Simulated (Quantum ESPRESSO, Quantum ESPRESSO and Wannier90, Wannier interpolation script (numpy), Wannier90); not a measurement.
# TaC: intrinsic spin Hall effect

Aim: the intrinsic spin Hall conductivity of TaC and its change with filling.

Main program and level: Quantum ESPRESSO and Wannier90; PBE, plane waves, spinors with spin–orbit coupling; Wannier interpolation.

This is a report of a sequence of runs, with most program output left out.

The database entry behind the starting cell differs from later determinations by our own check (0.1 to 0.3 % short, probably kX units), so it need not match the best structure at ambient conditions.

## 1. The starting structure

Symmetry: Fm-3m, No. 225, cubic system. The conventional cell has a = 4.446 Å, b = 4.446 Å, c = 4.446 Å, α = 90.00°, β = 90.00°, γ = 90.00°. Ta has 6 C at 2.22 Å nearest. C has 6 Ta at 2.22 Å nearest. Farther neighbours are not listed.

The cell is taken from the Crystallography Open Database. 

## 2. The state with spin–orbit coupling

Without spin–orbit coupling the spin Hall conductivity of a non-magnetic crystal vanishes, so the run uses two-component states. It also sets the energy scale for the windows of the Wannier step.

Contents of scf.in:

```
&control
  calculation = 'scf', prefix = 'w', outdir = './tmp', pseudo_dir = './pseudo'
/
&system
  ibrav = 0, nat = 2, ntyp = 2
  ecutwfc = 70
  occupations = 'smearing', smearing = 'fd', degauss = 0.003675
  nbnd = 37
  noncolin = .true., lspinorb = .true.
/
&electrons
  conv_thr = 1e-09, mixing_beta = 0.4, mixing_mode = 'plain', electron_maxstep = 100
/
CELL_PARAMETERS angstrom
 0.00000000 2.22300000 2.22300000
 2.22300000 0.00000000 2.22300000
 2.22300000 2.22300000 0.00000000
ATOMIC_SPECIES
 Ta 1.0 Ta.upf
 C 1.0 C.upf
ATOMIC_POSITIONS crystal
 Ta 0.00000000 0.00000000 0.00000000
 C 0.50000000 0.50000000 0.50000000
K_POINTS automatic
 8 8 8 0 0 0
```

The run is started by

```
$ OMP_NUM_THREADS=1 mpirun -n 4 pw.x -nk 4 -in scf.in > scf.out
```

It took 24 s on 4 MPI ranks of AMD EPYC 7R43, shared host; 92 s of CPU time.

Read from the output:

- Fermi energy: 20.21 eV

The run, held to time reversal, converged; its Fermi energy lies at 20.21 eV on this program's zero.

## 3. Reference path

A path that lies mostly off the mesh serves as the test of the interpolation.

Contents of bands.in:

```
&control
  calculation = 'bands', prefix = 'w', outdir = './tmp', pseudo_dir = './pseudo', verbosity = 'low'
/
&system
  ibrav = 0, nat = 2, ntyp = 2
  ecutwfc = 70
  occupations = 'smearing', smearing = 'fd', degauss = 0.003675
  nbnd = 37
  noncolin = .true., lspinorb = .true.
/
&electrons
  conv_thr = 1e-09, mixing_beta = 0.4, mixing_mode = 'plain', electron_maxstep = 100, diago_full_acc = .true.
/
CELL_PARAMETERS angstrom
 0.00000000 2.22300000 2.22300000
 2.22300000 0.00000000 2.22300000
 2.22300000 2.22300000 0.00000000
ATOMIC_SPECIES
 Ta 1.0 Ta.upf
 C 1.0 C.upf
ATOMIC_POSITIONS crystal
 Ta 0.00000000 0.00000000 0.00000000
 C 0.50000000 0.50000000 0.50000000
K_POINTS crystal_b
6
 0.00000000 0.00000000 0.00000000 10
 0.50000000 0.00000000 0.50000000 10
 0.62500000 0.25000000 0.62500000 10
 0.37500000 0.37500000 0.75000000 10
 0.00000000 0.00000000 0.00000000 10
 0.50000000 0.50000000 0.50000000 10
```

The run is started by

```
$ OMP_NUM_THREADS=1 mpirun -n 4 pw.x -nk 4 -in bands.in > bands.out
```

Elapsed: 23 s, on 4 MPI ranks; 89 s of CPU time.

## 4. Non-self-consistent run

This interface needs every point of a uniform mesh, without symmetry, and many empty states for the outer window.

Contents of nscf.in:

```
&control
  calculation = 'nscf', prefix = 'w', outdir = './tmp', pseudo_dir = './pseudo', verbosity = 'low'
/
&system
  ibrav = 0, nat = 2, ntyp = 2
  ecutwfc = 70
  occupations = 'smearing', smearing = 'fd', degauss = 0.003675
  nbnd = 62
  noncolin = .true., lspinorb = .true.
  nosym = .true., noinv = .true.
/
&electrons
  conv_thr = 1e-09, mixing_beta = 0.4, mixing_mode = 'plain', electron_maxstep = 100, diago_full_acc = .true.
/
CELL_PARAMETERS angstrom
 0.00000000 2.22300000 2.22300000
 2.22300000 0.00000000 2.22300000
 2.22300000 2.22300000 0.00000000
ATOMIC_SPECIES
 Ta 1.0 Ta.upf
 C 1.0 C.upf
ATOMIC_POSITIONS crystal
 Ta 0.00000000 0.00000000 0.00000000
 C 0.50000000 0.50000000 0.50000000
K_POINTS crystal
125
 0.0000000000 0.0000000000 0.0000000000 0.00800000
 0.0000000000 0.0000000000 0.2000000000 0.00800000
 0.0000000000 0.0000000000 0.4000000000 0.00800000
 ... (the rest of the uniform mesh)
```

The run is started by

```
$ OMP_NUM_THREADS=1 mpirun -n 4 pw.x -nk 4 -in nscf.in > nscf.out
```

Run time: 1.8 min. Hardware: 4 MPI ranks; 7.1 min of CPU time.

## 5. Overlaps, projections and spin matrices

Overlaps between neighbouring points give spreads and the position operator; the spin matrices serve the spin current.

Contents of pw2wan.in:

```
&inputpp
  outdir = './tmp', prefix = 'w', seedname = 'w'
  write_mmn = .true., write_amn = .true., write_spn = .true., spn_formatted = .true.
/
```

The run is started by

```
$ OMP_NUM_THREADS=1 mpirun -n 4 pw2wannier90.x -in pw2wan.in > pw2wannier90.out
```

It took 34 s on 4 MPI ranks; 2.3 min of CPU time.

## 6. Wannier90

The subspace is chosen for smoothness across the zone with the frozen states kept; with no localisation steps the functions are the projections of the trial orbitals on that subspace.

Contents of w.win:

```
num_wann = 26
num_bands = 54
exclude_bands = 1-8
dis_win_max = 61.47
dis_froz_max = 23.21
dis_num_iter = 40
dis_conv_tol = 1e-7
dis_mix_ratio = 0.8
num_iter = 0
conv_tol = 1e-6
conv_window = 4
num_print_cycles = 50
guiding_centres = true
spinors = true
spn_formatted = true
write_u_matrices = true
begin projections
f=0.000000,0.000000,0.000000:s;p;d
f=0.500000,0.500000,0.500000:s;p
end projections
begin unit_cell_cart
ang
 0.00000000 2.22300000 2.22300000
 2.22300000 0.00000000 2.22300000
 2.22300000 2.22300000 0.00000000
end unit_cell_cart
begin atoms_frac
Ta 0.00000000 0.00000000 0.00000000
C 0.50000000 0.50000000 0.50000000
end atoms_frac
mp_grid = 5 5 5
begin kpoints
 0.0000000000 0.0000000000 0.0000000000
 0.0000000000 0.0000000000 0.2000000000
 0.0000000000 0.0000000000 0.4000000000
 ... (the rest of the uniform mesh)
end kpoints
```

The run is started by

```
$ OMP_NUM_THREADS=1 mpirun -n 4 wannier90.x w > wannier90.out
```

Wannier90's subspace iteration was stopped at its cap, which is common practice; the check of the interpolation is the first test of the model.

Read from the output:

| Property | Result |
| --- | --- |
| gauge-invariant spread | 20.11 Å² |
| diagonal spread | 5.60e-4 Å² |
| off-diagonal spread | 15.46 Å² |
| total spread | 35.57 Å² |

## 7. Check of the interpolation

Before any sum the model is held against the path.

Contents of w.win:

```
(the same file with)
geninterp = true
```

The run is started by

```
$ OMP_NUM_THREADS=1 postw90.x w > geninterp.out
```

Wannier model against the run's bands. The electronic bands at the labelled points (eV, zero at the Fermi level; # counts the bands kept):

| point | #7 | #8 | #9 | #10 | #11 | #12 | #13 | #14 |
| --- | --- | --- | --- | --- | --- | --- | --- | --- |
| Γ | -0.87 | -0.87 | -0.64 | -0.64 | -0.64 | -0.64 | 0.55 | 0.55 |
| halfway | -2.48 | -2.48 | 1.37 | 1.37 | 2.91 | 2.91 | 3.24 | 3.24 |
| X | -1.72 | -1.72 | 2.46 | 2.46 | 3.79 | 3.79 | 4.29 | 4.29 |
| halfway | -1.79 | -1.79 | 3.60 | 3.60 | 3.71 | 3.71 | 4.29 | 4.29 |
| U | -0.79 | -0.79 | 2.97 | 2.97 | 3.98 | 3.98 | 6.35 | 6.35 |
| halfway | 1.27 | 1.27 | 1.41 | 1.41 | 3.98 | 3.98 | 5.97 | 5.97 |
| K | -0.79 | -0.79 | 2.97 | 2.97 | 3.98 | 3.98 | 6.35 | 6.35 |
| halfway | -0.06 | -0.06 | 1.88 | 1.88 | 2.24 | 2.24 | 3.96 | 3.96 |
| Γ | -0.87 | -0.87 | -0.64 | -0.64 | -0.64 | -0.64 | 0.55 | 0.55 |
| halfway | 0.18 | 0.18 | 0.25 | 0.25 | 0.84 | 0.84 | 5.98 | 5.98 |
| L | 2.58 | 2.58 | 2.59 | 2.59 | 3.88 | 3.88 | 6.63 | 6.63 |

The same for DFT:

| point | #7 | #8 | #9 | #10 | #11 | #12 | #13 | #14 |
| --- | --- | --- | --- | --- | --- | --- | --- | --- |
| Γ | -0.87 | -0.87 | -0.64 | -0.64 | -0.64 | -0.64 | 0.55 | 0.55 |
| X | -1.73 | -1.73 | 2.46 | 2.46 | 3.75 | 3.75 | 4.23 | 4.23 |
| U | -0.80 | -0.80 | 2.97 | 2.97 | 3.86 | 3.86 | 6.18 | 6.18 |
| K | -0.80 | -0.80 | 2.97 | 2.97 | 3.86 | 3.86 | 6.18 | 6.18 |
| Γ | -0.87 | -0.87 | -0.64 | -0.64 | -0.64 | -0.64 | 0.55 | 0.55 |
| L | 2.54 | 2.54 | 2.56 | 2.56 | 3.64 | 3.64 | 5.10 | 5.10 |

This step gave:

```
miss along the path near the Fermi energy, r.m.s.  : 0.0278 eV
miss along the path near the Fermi energy, largest : 0.1143 eV
```

## 8. Sums over the zone

The spin Berry curvature peaks sharply where spin–orbit coupling splits states near the Fermi energy, so the sum is repeated on finer meshes, and a temperature smooths the occupation step.

A script takes Wannier90's subspace and gauge as they are, with no iterations of its own, and reads the exact spin matrices. Pairs of states closer than 0.02 eV are damped in the spin and orbital sums (the key broadening serves the optics alone). Meshes are rounded to multiples of the Wannier mesh, and the results are averaged over the point group, which imposes its zeros and equalities. The key l_leaves_out drops the listed p shells from the orbital operator. 

Contents of berry.in:

```
seed = w
model = wannier90
reduce_mesh = true
fermi_energy = 20.21118
temperature = 300
threads = 4
electrons = 9
meshes = 40 40 40  80 80 80  120 120 120
outer_window = 4.98 61.47
frozen_window = 4.98 23.21
l_leaves_out = 2  # p shells of the metals
broadening = 0.2
```

The run is started by

```
$ python berry.py berry.in
```

The job ended after 2.5 min (4 threads; peak memory 0.35 GiB).

Counting electrons on the dense mesh moves the Fermi energy by -183 meV from the typed one; the mesh and smearing of the self-consistent run and the miss of the model all enter. All sums of the script use the moved value.

The model follows the run's bands within 1.5 eV of the Fermi energy to 28 meV r.m.s. and 114 meV at worst, inside the 50 and 400 meV that were set as limits.

On the meshes from coarse to fine the spin Hall component z:xy at 300 K reads -252, -256 and -250 (hbar/e) S/cm. The last step changes it by about 2 %, so at the Fermi energy the sum has settled for this model.

T = 300 K, mesh [120, 120, 120]. Spin Hall conductivity, z:xy = x:yz = y:zx against shift of the Fermi energy, zero at the neutral filling:

| shift of the Fermi energy (eV) | spin Hall conductivity, z:xy = x:yz = y:zx ((hbar/e) S/cm) |
| --- | --- |
| -1.50 | -435 |
| -1.35 | -344 |
| -1.20 | -300 |
| -1.05 | -257 |
| -0.95 | -287 |
| -0.80 | -355 |
| -0.65 | -315 |
| -0.50 | -269 |
| -0.35 | -257 |
| -0.20 | -252 |
| -0.05 | -250 |
| 0.00 | -250 |
| 0.05 | -252 |
| 0.20 | -258 |
| 0.35 | -268 |
| 0.50 | -283 |
| 0.65 | -303 |
| 0.80 | -328 |
| 0.95 | -358 |
| 1.05 | -377 |
| 1.20 | -398 |
| 1.35 | -399 |
| 1.50 | -365 |

## 9. Spin Hall conductivity by postw90

postw90 gives one component by its own formula, as a check of size and sign.

Contents of w.win:

```
(the same file with)
berry = true
berry_task = shc
shc_method = qiao
berry_kmesh = 20 20 20
shc_alpha = 1
shc_beta = 2
shc_gamma = 3
kubo_adpt_smr = false
kubo_smr_fixed_en_width = 0.05
fermi_energy_min = 19.2112
fermi_energy_max = 21.2112
fermi_energy_step = 0.1
```

The run is started by

```
$ OMP_NUM_THREADS=1 mpirun -n 4 postw90.x w > shc.out
```

T = 0 K, mesh [20, 20, 20]. The spin Hall conductivity, z:xy by shift of the Fermi energy, zero at the Fermi energy typed for the model:

| shift of the Fermi energy (eV) | spin Hall conductivity, z:xy ((hbar/e) S/cm) |
| --- | --- |
| -1.000 | -1067 |
| -0.900 | -216 |
| -0.800 | -226 |
| -0.700 | -226 |
| -0.600 | -213 |
| -0.500 | -210 |
| -0.400 | -206 |
| -0.300 | -171 |
| -0.200 | -225 |
| -0.100 | -220 |
| 0.000 | -213 |
| 0.100 | -206 |
| 0.200 | -1285 |
| 0.300 | -243 |
| 0.400 | -132 |
| 0.500 | -302 |
| 0.600 | -272 |
| 0.700 | -373 |
| 0.800 | -898 |
| 0.900 | -342 |
| 1.000 | -273 |

The scan is centred on the Fermi energy typed for the model. At zero temperature and on this coarse mesh it is a rough check: at zero shift it gives -213, and the dense sum at 300 K gave -250 for this component, at a Fermi energy moved by -183 meV. The two also damp close pairs of states differently (0.05 and 0.02 eV), which matters where spin–orbit splittings are that small.

## 10. By hand

The volume an atom is 10.99 Å³, and its cube root, d = 2.22 Å, serves as a length scale. One conductance quantum over that length gives (e²/h)/d = 3.874×10⁻⁵ S / 2.22×10⁻⁸ cm = 1745 S/cm. The computed -250 (ħ/e) × S/cm is -0.14 of that. For a sample with a resistivity of 50 μΩ cm (σ = 2×10⁴ S/cm, a value assumed for the example) the spin Hall angle, θ = (2e/ħ) σ_s/σ, would be 2 × -250/20000 = -2.5 %; authors who leave out the factor 2 quote half of that.

## 11. Outcome

```yaml
spin_hall_conductivity_z_xy_spin_current_field_at_300_k: -250 (hbar/e) S/cm
wannier_functions: 26, miss along the path 28 meV r.m.s. near the Fermi energy
```

What this shows: The spin Hall conductivity z:xy is -250 (hbar/e) S/cm. Only the intrinsic part is computed; wherever there are carriers, scattering adds side-jump and skew parts of either sign.

[Logs and program files are shortened in this print: banners, set-up blocks, solver, clock and traceback lines can be left out without a mark of their own.]

[Logs are printed without paths, hosts, clocks, repeated set-up lines and the standing remarks that a program may print on its own settings, such as how far it seeks lower states.]

[Hosts, paths, dates, database ids (printed as entryN), source tags and the programs' standing remarks are cut or masked in the printed files.]

[Where a cell is said to come from a database of computed structures, the database is the Materials Project.]

[Lattice constants of own cells that a recipe calls measured were typed without a cited source.]

[This study's Quantum ESPRESSO runs used version 7.5.]
